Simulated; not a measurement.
## GdY3: parallel and opposed starts

A self-consistent run ends on one state, which hangs on the start. Several orders of GdY3 are therefore started and their energies compared.

Main program and level: unnamed code; PBE with U = 4.8 eV on Gd f; plane-wave spin-polarised DFT, collinear, default PAW files, self-consistent single point.

## (1) The structure

Symmetry: I4/mmm, No. 139, tetragonal system. The conventional cell has a = 5.030 Å, b = 5.030 Å, c = 10.690 Å, α = 90.00°, β = 90.00°, γ = 90.00°. Y has 8 Y at 3.56 to 3.67 Å and 4 Gd at 3.67 Å nearest. Nearest to Y lie 4 Gd at 3.56 Å and 8 Y at 3.67 Å. Nearest to Gd lie 12 Y at 3.56 to 3.67 Å. Farther neighbours are not listed.

## (2) Run 1 (ferro +)

The first start has every moment pointing the same way.

input.yaml reads:

```yaml
crystal:
  lattice:
    - [-2.51476765, 2.51476765, 5.34518718]
    - [2.51476765, -2.51476765, 5.34518718]
    - [2.51476765, 2.51476765, -5.34518718]
  atoms:
    - { symbol: "Y", position: [0.75, 0.25, 0.5] }
    - { symbol: "Y", position: [0.25, 0.75, 0.5] }
    - { symbol: "Y", position: [0.5, 0.5, 0.0] }
    - { symbol: Gd, position: [0.0, 0.0, 0.0], spin: 7.0 }
magnetization:
  spin_polarized: true
kpoints:
  mp_grid: { grid: [10, 10, 10] }
hamiltonian:
  xc: pbe
  hubbard: { sites: [{ species: Gd, l: f, u_eff: 4.8 }] }
scf:
  occupations: { method: fermi_dirac, width: 0.1 }
checkpoint:
  write: ground.run
  compress: false
  write_wavefunctions: false
  write_every: 100000
```

Launch:

```console
$ dft run input.yaml --threads 2 --pin off --max-ram 5120MiB --backend cpu --events-out ev --progress --plain --runs-dir out
```

Numbers of over 12 decimals in the logs are rounded to 6 here.

The program printed:

```text
Y: projections on atomic orbitals take those of the free atom [Ar 3d10] 4s2 4p6 4d1 5s2, of charge +0.00 (hamiltonian.pseudopotentials.projection_atoms); the dataset's partial waves leave at most 3.7e-6 of an orbital's norm unspanned inside its sphere
Gd: projections on atomic orbitals take those of the free atom [Kr 4d10] 4f7 5s2 5p6 5d1 6s2, of charge +0.00 (hamiltonian.pseudopotentials.projection_atoms); the dataset's partial waves leave at most 2.5e-4 of an orbital's norm unspanned inside its sphere
Engine: dft, aarch64-unknown-linux-gnu
Pseudopotentials: kind: paw
Pseudopotential: Y, paw, valence charge 11, recommended cutoff 420 eV (normal), Y.paw
Pseudopotential: Gd, paw, valence charge 18, recommended cutoff 420 eV (normal), Gd.paw
Functional definition: PBE
  parameter kappa = 0.804
  parameter beta = 0.066725
  exchange = pbe_x(kappa = kappa, mu = beta*pi^2/3)
  correlation = pbe_c(beta = beta)
Crystal: 4 atoms, lattice volume = 135.213 Å³
Basis set: ecut = 420 eV, 2629 PW (Γ)
Bands: 35, of which v1, the nominal top of the filled ones, is band 26 counted from 1 (25 counted from 0)
Symmetry: 16 space group operations
Space group: I4/mmm (ITA 139), of the structure as read, at distance tolerance 5.1e-5 Å
Magnetic group: BNS 139.531 (UNI 1191), of the structure as read, at distance tolerance 5.1e-5 Å
k-points: 102 of 1000
Non-local potential: Y, projectors of the file, l = 0: 3, l = 1: 2, l = 2: 2, l = 3: 1
Non-local potential: Gd, projectors of the file, l = 0: 3, l = 1: 2, l = 2: 2, l = 3: 3
PAW form: soft (Blöchl's): semilocal exchange-correlation on the pseudo side does not see the compensation charge
PAW one-centre angular grid: Y, 590 points (default); XC on 64 Gauss nodes
PAW one-centre angular grid: Gd, 590 points (default); XC on 64 Gauss nodes
Initial density: superposition of atomic densities (chi_scale 0.1, normalization cell)
Starting moments: Σ|m| = 7 μB on 1 of 4 sites
Initial wavefunctions: pseudopotential atomic-orbital guess
Functional: x = pbe(κ = 0.804, μ = 0.219515), c = pbe(β = 0.066725)
iter 1 solved again at ethr=1.76e-3 eV; its pass at ethr=3.10e-3 eV (dr2=8.98e-1 eV) is discarded
SCF iter   1: F=—  HF=-20876.994856 eV  |F-HF|=—  |Δ(HF+E_count)|=         —  Δρ=2.67e-2 (↑7.34e-3 ↓2.67e-2)  dr2=9.03e-1  dr2_m=2.93e-1  M=7.402 μB ∫|m|=7.493 μB  β_m=0.30  ethr=1.76e-3  ⟨swp⟩=1.0  Hψ=36082  notcnv=0
Mixer restart at iter 1: flushing history
preconditioner: auto → Kerker (q_TF=auto, 2.319 Å⁻¹)  [metal: Δε(μ)=0.002 eV  Ē_g=5.640 eV  σ=0.100 eV  W_gap=0.01  n_scr=30 (ndim 8)  ℏωp=13.9 eV  f_vac=0.000  D(μ)=7.39/eV (n_scr^D=68)]
spin=Collinear: Kerker preconditioning applied to the charge; magnetization (m = ρ↑ − ρ↓) channel mixes plain (no charge-response kernel on spin).
SCF iter   2: F=—  HF=-20877.459805 eV  |F-HF|=—  |Δ(HF+E_count)|=   4.65e-1  Δρ=2.10e-2 (↑7.05e-3 ↓2.10e-2)  dr2=5.15e-1  dr2_m=2.06e-1  M=7.453 μB ∫|m|=7.588 μB  β_m=0.52  ethr=1.76e-3  ⟨swp⟩=3.2  Hψ=13497  notcnv=0  defer=1
SCF iter   3: F=—  HF=-20878.090773 eV  |F-HF|=—  |Δ(HF+E_count)|=   6.31e-1  Δρ=4.60e-3 (↑2.85e-3 ↓4.60e-3)  dr2=7.48e-2  dr2_m=2.19e-3  M=7.628 μB ∫|m|=7.835 μB  β_m=0.53  ethr=1.01e-3  ⟨swp⟩=4.0  Hψ=19503  notcnv=0  defer=3
SCF iter   4: F=—  HF=-20878.075703 eV  |F-HF|=—  |Δ(HF+E_count)|=   1.51e-2  Δρ=1.64e-3 (↑1.39e-3 ↓1.64e-3)  dr2=1.01e-2  dr2_m=1.54e-3  M=7.707 μB ∫|m|=7.934 μB  β_m=0.77  ethr=1.47e-4  ⟨swp⟩=3.6  Hψ=18986  notcnv=0  defer=4
SCF iter   5: F=—  HF=-20878.087555 eV  |F-HF|=—  |Δ(HF+E_count)|=   1.19e-2  Δρ=8.09e-4 (↑5.13e-4 ↓8.09e-4)  dr2=2.36e-3  dr2_m=2.00e-4  M=7.724 μB ∫|m|=7.950 μB  β_m=0.86  ethr=1.97e-5  ⟨swp⟩=3.0  Hψ=15496  notcnv=0  defer=1
SCF iter   6: F=—  HF=-20878.087997 eV  |F-HF|=—  |Δ(HF+E_count)|=   4.42e-4  Δρ=2.47e-4 (↑1.96e-4 ↓2.47e-4)  dr2=1.83e-4  dr2_m=3.45e-5  M=7.758 μB ∫|m|=7.990 μB  β_m=0.93  ethr=4.63e-6  ⟨swp⟩=2.6  Hψ=14170  notcnv=0  defer=2
SCF iter   7: F=—  HF=-20878.088180 eV  |F-HF|=—  |Δ(HF+E_count)|=   1.83e-4  Δρ=6.57e-5 (↑6.57e-5 ↓4.56e-5)  dr2=7.25e-6  dr2_m=3.24e-6  M=7.776 μB ∫|m|=8.013 μB  β_m=0.96  ethr=3.59e-7  ⟨swp⟩=2.2  Hψ=12645  notcnv=0
SCF iter   8: F=—  HF=-20878.088199 eV  |F-HF|=—  |Δ(HF+E_count)|=   1.90e-5  Δρ=2.24e-5 (↑2.22e-5 ↓2.24e-5)  dr2=1.59e-6  dr2_m=4.70e-7  M=7.781 μB ∫|m|=8.022 μB  β_m=0.98  ethr=1.42e-8  ⟨swp⟩=2.1  Hψ=12939  notcnv=0
SCF iter   9: F=—  HF=-20878.088202 eV  |F-HF|=—  |Δ(HF+E_count)|=   3.07e-6  Δρ=8.97e-6 (↑8.97e-6 ↓8.52e-6)  dr2=2.16e-7  dr2_m=7.84e-8  M=7.783 μB ∫|m|=8.025 μB  β_m=0.99  ethr=3.12e-9  ⟨swp⟩=2.5  Hψ=12556  notcnv=0
SCF iter  10: F=-20878.088202 eV  HF=-20878.088202 eV  |F-HF|=7.79e-9  |Δ(HF+E_count)|=   6.25e-7  Δρ=2.00e-6 (↑2.00e-6 ↓1.51e-6)  dr2=7.11e-9  dr2_m=3.22e-9  M=7.784 μB ∫|m|=8.027 μB  ethr=1.96e-10  ⟨swp⟩=1.5  Hψ=22021  notcnv=0
SCF 1 converged in 10 iterations: F = -20878.088202 eV  dr2 = 7.11e-9
  greatest PAW one-centre occupation: 0.999 electrons in one spin orbital (limit 2), on the Gd atom at site 3 (counted from 0), in its partial waves of l = 0
SCF converged after 10 iterations
Magnetization: 7.7843 μB (29.3922 up, 21.6078 down)
Absolute magnetization: 8.0269 μB (∫|ρ↑−ρ↓|, with the PAW one-centre terms)
Spin contamination: 0.2104 ħ² per cell (⟨S²⟩ above its minimum at these occupations)
Per-site moments (μB) at R_I (Å): [(0.019146, 1.467023), (0.019146, 1.467023), (0.019927, 1.467023), (7.396028, 1.467023)]
Free energy (F): -20878.088202 eV
Harris-Foulkes:  -20878.088202 eV  (|F-HF|=7.79e-9)
Internal energy: -20877.861925 eV  (E = F + TS)
E sigma→0 (E₀):  -20877.975063 eV
Entropy (-TS):   -0.226278 eV (-56.569 meV/atom)
Fermi energy:    9.800184 eV
--- Per-component energies (eV) ---
  E_band       = -450.720034
  E_kinetic    = 1316.019428
  E_local      = -4234.197513  (includes V_loc(G=0)·N_el)
  E_nonlocal   = 435.767340
  E_hartree    = 1578.573769
  E_xc         = -751.536670
  E_vxc        = -847.753046  (∫ρ·V_xc dr)
  E_hubbard    = 0.032616  (on-site DFT+U / exact-exchange correction)
  E_vhub       = -16.749553  (the Hubbard potential's part of the band-sum identity)
  E_paw        = -14923.397312  (= ΣΔE_a)
  E_vpaw       = -260.952520  (= ΣTr[D̂ρ^β])
  E_aug_tail   = 0.000009  (compensation charges beyond the density's cutoff)
  E_ewald      = -4299.123592
  E_smearing   = -0.226278  (= −TS)
  E_closure    = -0.000000  (closes the sum)
  Σ components = -20878.088202   (vs F -20878.088202, Δ=0.00e0)
Occupation matrices written to <dir>
```

The job ended after 41 s (2 threads of Arm Neoverse V1, shared host; peak memory 1.1 GiB).

Site moment by atom:

```
atom  site moment (μB)
  Y1              0.02
  Y2              0.02
  Y3              0.02
 Gd4              7.40
```

The run ends ferromagnetic, with moments up to 7.40 μB.

## (3) Run 2 (antiferro q=(0,0,1/2) +−)

Wavevectors q are in fractions of the reciprocal vectors of the first cell as typed.

Now an order with opposed moments, at the same cutoff and smearing.

This order needs a doubled cell of 8 atoms.

input.yaml, the sections that differ from step 2:

```yaml
crystal:
  lattice:
    - [-2.51476765, 2.51476765, 5.34518718]
    - [2.51476765, -2.51476765, 5.34518718]
    - [5.0295353, 5.0295353, -10.69037436]
  atoms:
    - { symbol: "Y", position: [0.75, 0.25, 0.25] }
    - { symbol: "Y", position: [0.75, 0.25, 0.75] }
    - { symbol: "Y", position: [0.25, 0.75, 0.25] }
    - { symbol: "Y", position: [0.25, 0.75, 0.75] }
    - { symbol: "Y", position: [0.5, 0.5, 0.0] }
    - { symbol: "Y", position: [0.5, 0.5, 0.5] }
    - { symbol: Gd, position: [0.0, 0.0, 0.0], spin: 7.0 }
    - { symbol: Gd, position: [0.0, 0.0, 0.5], spin: -7.0 }
kpoints:
  mp_grid: { grid: [10, 10, 5] }
# magnetization, hamiltonian, scf, checkpoint: as in step 2
```

The program printed:

```text
[...]
Crystal: 8 atoms, lattice volume = 270.426 Å³
Basis set: ecut = 420 eV, 5285 PW (Γ)
Bands: 70, of which v1, the nominal top of the filled ones, is band 51 counted from 1 (50 counted from 0)
Symmetry: 8 space group operations
[...]
k-points: 93 of 500
[...]
Starting moments: Σ|m| = 14 μB on 2 of 8 sites
Starting magnetic order: antiferromagnet; a translation exchanges its spin sublattices: spin-degenerate at every k-point
[...]
SCF iter  10: F=-41756.184063 eV  HF=-41756.184063 eV  |F-HF|=8.38e-8  |Δ(HF+E_count)|=   6.14e-6  Δρ=4.71e-6 (↑4.71e-6 ↓4.71e-6)  dr2=8.75e-8  dr2_m=4.24e-8  M=0.000 μB ∫|m|=16.162 μB  ethr=9.80e-11  ⟨swp⟩=2.2  Hψ=25075  notcnv=0
SCF 1 converged in 10 iterations: F = -41756.184063 eV  dr2 = 8.75e-8
[...]
SCF converged after 10 iterations
Magnetization: 0.0000 μB (51.0000 up, 51.0000 down)
Absolute magnetization: 16.1629 μB (∫|ρ↑−ρ↓|, with the PAW one-centre terms)
[...]
Per-site moments (μB) at R_I (Å): [(-3.565552794162805e-16, 1.467023), (-2.2538008423821646e-16, 1.467023), (-1.8662919182206022e-16, 1.467023), (-5.792498943179376e-16, 1.467023), (0.025530, 1.467023), (-0.025530, 1.467023), (7.418371, 1.467023), (-7.418371, 1.467023)]
Free energy (F): -41756.184063 eV
[...]
Internal energy: -41755.732831 eV  (E = F + TS)
E sigma→0 (E₀):  -41755.958447 eV
Entropy (-TS):   -0.451232 eV (-56.404 meV/atom)
Fermi energy:    9.804873 eV
[...]
Occupation matrices written to <dir>
```

It took 1.9 min on 2 threads; peak memory 2.9 GiB; 3.9 min of CPU time.

Site moment by atom:

```csv
atom,site moment (μB)
Y1,0.00
Y2,0.00
Y3,0.00
Y4,0.00
Y5,0.03
Y6,-0.03
Gd7,7.42
Gd8,-7.42
```

The run ends antiferromagnetic, with moments up to 7.42 μB, 0.957 meV an atom below the first run in free energy.

## (4) Order 3, typed as antiferro q=(1/2,1/2,1/2) +−

The density is converged from the given moments; the state reached depends on that start.

This order needs a doubled cell of 8 atoms.

This run holds the same structure in another cell (a 6.420 → 12.840 Å, b 6.420 → 10.690 Å, c 12.840 → 5.030 Å, α 133.9 → 90.0°, β 133.9 → 66.9°, γ 67.3 → 33.6°).

input.yaml, the sections that differ from step 3:

```yaml
crystal:
  lattice:
    - [-5.0295353, 5.0295353, 10.69037436]
    - [0.0, 0.0, 10.69037436]
    - [0.0, 5.0295353, 0.0]
  atoms:
    - { symbol: "Y", position: [0.0, 0.25, 0.5] }
    - { symbol: "Y", position: [0.5, 0.25, 0.5] }
    - { symbol: "Y", position: [0.5, 0.75, 0.5] }
    - { symbol: "Y", position: [0.0, 0.75, 0.5] }
    - { symbol: "Y", position: [0.0, 0.5, 0.0] }
    - { symbol: "Y", position: [0.5, 0.5, 0.0] }
    - { symbol: Gd, position: [0.0, 0.0, 0.0], spin: 7.0 }
    - { symbol: Gd, position: [0.5, 0.0, 0.0], spin: -7.0 }
kpoints:
  mp_grid: { grid: [5, 10, 10] }
# magnetization, hamiltonian, scf, checkpoint: as in step 3
```

The program printed:

```text
[...]
Free energy (F): -41756.178280 eV
[...]
Internal energy: -41755.732802 eV  (E = F + TS)
E sigma→0 (E₀):  -41755.955541 eV
Entropy (-TS):   -0.445478 eV (-55.685 meV/atom)
Fermi energy:    9.807601 eV
[...]
Occupation matrices written to <dir>
[key lines of the parts left out:]
SCF converged after 10 iterations
Magnetization: 0.0000 μB (51.0000 up, 51.0000 down)
```

Run time: 86 s. Hardware: 2 threads; peak memory 2.1 GiB.

Site moment by atom:

```
atom  site moment (μB)
  Y1              0.00
  Y2              0.00
  Y3              0.00
  Y4              0.00
  Y5             -0.09
  Y6              0.09
 Gd7              7.41
 Gd8             -7.41
```

The run ends antiferromagnetic, with moments up to 7.41 μB, 0.234 meV an atom below the first run in free energy.

## (5) Order 4, typed as antiferro q=(0,1/2,0) +−

The density is converged from the given moments; the state reached depends on that start.

The cell is doubled to 8 atoms to hold this order.

This run holds the same structure in another cell (a 12.840 → 6.420 Å, b 10.690 → 12.840 Å, c 5.030 → 6.420 Å, α 90.0 → 133.9°, β 66.9 → 133.9°, γ 33.6 → 67.3°).

input.yaml, the sections that differ from step 4:

```yaml
crystal:
  lattice:
    - [-2.51476765, 2.51476765, 5.34518718]
    - [5.0295353, -5.0295353, 10.69037436]
    - [2.51476765, 2.51476765, -5.34518718]
  atoms:
    - { symbol: "Y", position: [0.75, 0.125, 0.5] }
    - { symbol: "Y", position: [0.75, 0.625, 0.5] }
    - { symbol: "Y", position: [0.25, 0.375, 0.5] }
    - { symbol: "Y", position: [0.25, 0.875, 0.5] }
    - { symbol: "Y", position: [0.5, 0.25, 0.0] }
    - { symbol: "Y", position: [0.5, 0.75, 0.0] }
    - { symbol: Gd, position: [0.0, 0.0, 0.0], spin: 7.0 }
    - { symbol: Gd, position: [0.0, 0.5, 0.0], spin: -7.0 }
kpoints:
  mp_grid: { grid: [10, 5, 10] }
# magnetization, hamiltonian, scf, checkpoint: as in step 4
```

The program printed:

```text
[...]
Crystal: 8 atoms, lattice volume = 270.426 Å³
Basis set: ecut = 420 eV, 5259 PW (Γ)
Bands: 70, of which v1, the nominal top of the filled ones, is band 51 counted from 1 (50 counted from 0)
Symmetry: 4 space group operations
[...]
k-points: 141 of 500
[...]
Starting moments: Σ|m| = 14 μB on 2 of 8 sites
[...]
Free energy (F): -41756.204911 eV
[...]
Internal energy: -41755.766788 eV  (E = F + TS)
E sigma→0 (E₀):  -41755.985849 eV
Entropy (-TS):   -0.438124 eV (-54.765 meV/atom)
Fermi energy:    9.811367 eV
[...]
Occupation matrices written to <dir>
[key lines of the parts left out:]
SCF converged after 10 iterations
Magnetization: 0.0000 μB (51.0000 up, 51.0000 down)
```

Elapsed: 3.2 min, on 2 threads; peak memory 3.8 GiB; 6.3 min of CPU time.

The run ends antiferromagnetic, with moments up to 7.46 μB, 3.56 meV an atom below the first run in free energy.

## (6) Ranking

Lowest of the starts tried; no proof of the ground state. Ranking, by row:

```csv
typed order,final state,order kept,energy over the lowest (meV an atom),energy (meV a magnetic atom),largest moment (μB),net moment (μB a cell),atoms
"antiferro q=(0,1/2,0) +-",antiferromagnetic,yes,0,0,7.457,0,8
"antiferro q=(0,0,1/2) +-",antiferromagnetic,yes,2.606,10.42,7.418,0,8
"antiferro q=(1/2,1/2,1/2) +-",antiferromagnetic,yes,3.329,13.32,7.406,0,8
ferro +,ferromagnetic,yes,3.563,14.25,7.396,7.784,4
```

## (7) Outcome

```
lowest state found                : antiferromagnetic (typed antiferro q=(0,1/2,0) +−)
largest site moment in that state : 7.46 μB
net moment a cell in that state   : 0 μB
next state                        : antiferromagnetic, 10.4 meV a magnetic atom higher
```

**Reading.** Of the runs that finished, the antiferromagnetic state from the start «antiferro q=(0,1/2,0) +−» lies lowest, with moments up to 7.46 μB, 10 meV a magnetic atom below the next, another antiferromagnetic state. The moments on Gd change by no more than 1 % between the orders, so they keep their size. These are free energies at a smearing of 0.1 eV; extrapolated to zero width the step to the next state is 13.7 meV a magnetic atom.

**Limits.** Only free energies at a smearing of 0.1 eV are compared; with states at the Fermi level the differences shift at zero width. Only 4 distinct end states were reached, which is no proof of the ground state: further patterns and wavevectors are not in the ranking. The cell is a computed entry of a database, at its computed volume; whether it is the phase that this substance takes at low temperature was not checked, so the results belong to this structure alone. The 4f shell is half filled, so it carries no orbital moment to first order.

[Logs and program files are shortened in this print: banners, set-up blocks, solver, clock and traceback lines can be left out without a mark of their own.]

[Logs are printed without paths, hosts, clocks, repeated set-up lines and the standing remarks that a program may print on its own settings, such as how far it seeks lower states.]

[Hosts, paths, dates, database ids (printed as entryN), source tags and the programs' standing remarks are cut or masked in the printed files.]

[Where a cell is said to come from a database of computed structures, the database is the Materials Project.]
